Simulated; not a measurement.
# NaVF3: exchange against strain, a fit and a prediction

How does one exchange coupling of NaVF3 follow strain? One row of the series is withheld as a test of the fit.

Main program and level: unnamed code; PBEsol with U = 3.2 eV on V d; plane-wave spin-polarised DFT, collinear, PAW, exchange couplings from one run's states; PAW set soft_1.

## (1) Set-up

The structure is cubic, space group Pm-3m (No. 221). Conventional cell: a = 4.168 Å, b = 4.168 Å, c = 4.168 Å, α = 90.00°, β = 90.00°, γ = 90.00°. Na has 12 F at 2.95 Å nearest. V has 6 F at 2.08 Å nearest. Nearest to F lie 2 V at 2.08 Å. Farther neighbours and most contacts between anions are not listed.

Structure file:

```cif
data_structure
_symmetry_space_group_name_H-M 'Pm-3m'
_symmetry_Int_Tables_number 221
_cell_length_a 4.1678
_cell_length_b 4.1678
_cell_length_c 4.1678
_cell_angle_alpha 90.000
_cell_angle_beta 90.000
_cell_angle_gamma 90.000
_cell_volume 72.40
loop_
_atom_site_label
_atom_site_type_symbol
_atom_site_symmetry_multiplicity
_atom_site_Wyckoff_symbol
_atom_site_fract_x
_atom_site_fract_y
_atom_site_fract_z
_atom_site_occupancy
Na1 Na 1 a 0.00000 0.00000 0.00000 1
V1 V 1 b 0.50000 0.50000 0.50000 1
F1 F 3 c 0.00000 0.50000 0.50000 1
```

## (2) The reference run

input.yaml reads:

```yaml
crystal:
  lattice:
    - [8.335674, 0.0, 0.0]
    - [4.167837, 4.167837, 0.0]
    - [4.167837, 0.0, 4.167837]
  atoms:
    - { symbol: Na, position: [0.0, 0.0, 0.0] }
    - { symbol: Na, position: [0.5, 0.0, 0.0] }
    - { symbol: V, position: [0.75, 0.5, 0.5], spin: 2.2 }
    - { symbol: V, position: [0.25, 0.5, 0.5], spin: -2.2 }
    - { symbol: F, position: [0.5, 0.5, 0.5] }
    - { symbol: F, position: [0.0, 0.5, 0.5] }
    - { symbol: F, position: [0.0, 0.0, 0.5] }
    - { symbol: F, position: [0.5, 0.0, 0.5] }
    - { symbol: F, position: [0.0, 0.5, 0.0] }
    - { symbol: F, position: [0.5, 0.5, 0.0] }
magnetization:
  spin_polarized: true
kpoints:
  mp_grid: { grid: [4, 8, 8] }
  band_path:
    path:
      - [0.0, 0.0, 0.0]
      - [0.0, 0.5, 0.0]
      - [0.25, 0.625, 0.25]
      - [0.75, 0.75, 0.375]
      - [0.0, 0.0, 0.0]
      - [0.5, 0.5, 0.5]
      - [0.5, 0.75, 0.25]
    npoints: 11
hamiltonian:
  xc: pbesol
  hubbard:
    sites: [{ species: V, l: d, u_eff: 3.2, starting_ns: occupation_matrices }]
  pseudopotentials: { kind: paw, paw: { folder: soft_1 }, xc_functional: pbe }
scf:
  occupations: { method: fermi_dirac, width: 0.05 }
  lower_state_search: "off"
output:
  write_bands: true
  eigenstates:
    nscf_kmesh: { grid: [4, 8, 8] }
    top_band: c86
    exchange_couplings: { magnetic: [{ species: V }] }
checkpoint:
  read: ground.run
```

On the command line:

```
$ dft run input.yaml --threads 4 --pin off --max-ram 8192MiB --backend cpu --events-out ev --progress --plain --runs-dir out
```

Numbers of over 12 decimals in the logs are rounded to 6 here.

The log of the run:

```text
[...]
k-point 0 ↑: bands = [... 39 lower, 1.3443, 5.0860, 5.0860, 5.0860, 6.8069, 9.3956, 9.3956, 10.8696, ... 9 higher]
  k-point 1 ↑: bands = [... 39 lower, 1.3430, 5.0862, 5.1161, 5.1161, 7.0343, 9.3989, 9.5083, 10.7097, ... 9 higher]
  k-point 2 ↑: bands = [... 39 lower, 1.3404, 5.0878, 5.1809, 5.1809, 7.6367, 9.4067, 9.6709, 10.6098, ... 9 higher]
  k-point 18 ↓: bands = [... 39 lower, 1.0832, 5.1485, 5.2005, 5.2005, 8.9573, 9.0178, 9.7870, 9.7870, ... 9 higher]
Occupation matrices written to <dir>
[key lines of the parts left out:]
SCF converged after 11 iterations
Magnetization: 0.0000 μB (43.0000 up, 43.0000 down)
Free energy (F): -13530.872924 eV
Fermi energy:    6.165918 eV
```

It took 3.3 min on 4 threads of Arm Neoverse V2, shared host; peak memory 2.1 GiB.

The state is antiferromagnetic, the couplings are taken by the formula for constrained moments, and E = −Σ J_ij e_i·e_j over ordered pairs of unit vectors. The series follows the V–V pairs at 4.17 Å that are the strongest in this run. The other runs scale the cell and the atoms with it by 1 + ε, without relaxing, and converge the same order anew.

## (3) The series

| strain ε (%) | J (meV) | mean-field temperature (K) | largest moment (μB) | cheapest rotation on the mesh | gap |
| --- | --- | --- | --- | --- | --- |
| -4 | -4.331 | 202 | 2.15 | not negative | open |
| -2 | -3.333 | 156 | 2.20 | not negative | open |
| -1 | ? | ? | ? | ? | ? |
| 0 | -2.617 | 122 | 2.24 | not negative | open |
| +1 | -2.329 | 109 | 2.27 | not negative | open |
| +2 | -2.07 | 96.7 | 2.29 | not negative | open |
| +4 | -1.652 | 77.2 | 2.33 | not negative | open |

The cheapest rotation is the lowest energy of a small turn of the moments; a negative one marks a state that is not the lowest by its couplings. Wanted: J at strain ε = -1 %.

## (4) The fit

J is a net of several terms, and no law is assured; as a first guess try a power of the distance, |J| ∝ d^(−n), a straight line of ln|J| against ln(1 + ε): ln|J| = a + b ln(1 + ε), with n = −b.

| x = ln(1 + ε) | y = ln\|J\| | x − x̄ | y − ȳ | fit |
| --- | --- | --- | --- | --- |
| -0.04082 | 1.466 | -0.0421 | 0.515 | 1.458 |
| -0.02020 | 1.204 | -0.0215 | 0.253 | 1.210 |
| 0 | 0.9620 | -0.00132 | 0.0109 | 0.9670 |
| 0.009950 | 0.8454 | 0.00863 | -0.106 | 0.8474 |
| 0.01980 | 0.7275 | 0.0185 | -0.224 | 0.7290 |
| 0.03922 | 0.5020 | 0.0379 | -0.449 | 0.4955 |

With x̄ = 0.001325 and ȳ = 0.9511, least squares gives b = Σ(x − x̄)(y − ȳ)/Σ(x − x̄)² = -12.02 and a = ȳ − b x̄ = 0.9670. At x = -0.01005 the line gives y = 1.088, so J = -2.97 meV.

## (5) Results

```json
{
  "J predicted by the fit": "-2.97 meV",
  "J of the withheld run": "-2.96 meV",
  "mean-field temperature of the withheld run": "138 K",
  "largest moment of the withheld run": "2.22 μB",
  "its cheapest rotation and gap": "not negative, open"
}
```

In words: The fit predicts -2.97 meV, and the withheld run gave -2.96 meV: a miss of under 1 %. The line holds the rows used within 1 % of J.

What this leaves open: Computed site moments are counted inside spheres whose size follows the cell. Atoms were strained with the cell and not relaxed. Temperatures are mean-field values for classical spins, which lie above the model's own transition. Against total energies, these couplings put the other orders at 11 meV («antiferro q=(0,1/2,1/2) +−», self-consistent 10), 21 meV («antiferro q=(0,0,1/2) +−», self-consistent 21) and 31 meV («ferro +», self-consistent 31) a magnetic atom above «antiferro q=(1/2,1/2,1/2) +−» (free energies at a smearing of 0.05 eV; pairs out to 10.2 Å, the last 1 Å of which moves the sums by up to 0.0054 meV; q in fractions of the reciprocal vectors of the smallest cell). The cell is a computed entry of a database, at its computed volume; whether it is the phase that this substance takes at low temperature was not checked, so the results belong to this structure alone. The program's own search for lower states was off in the run that this rests on.

[Logs and program files are shortened in this print: banners, set-up blocks, solver, clock and traceback lines can be left out without a mark of their own.]

[Logs are printed without paths, hosts, clocks, repeated set-up lines and the standing remarks that a program may print on its own settings, such as how far it seeks lower states.]

[Hosts, paths, dates, database ids (printed as entryN), source tags and the programs' standing remarks are cut or masked in the printed files.]

[Where a cell is said to come from a database of computed structures, the database is the Materials Project.]
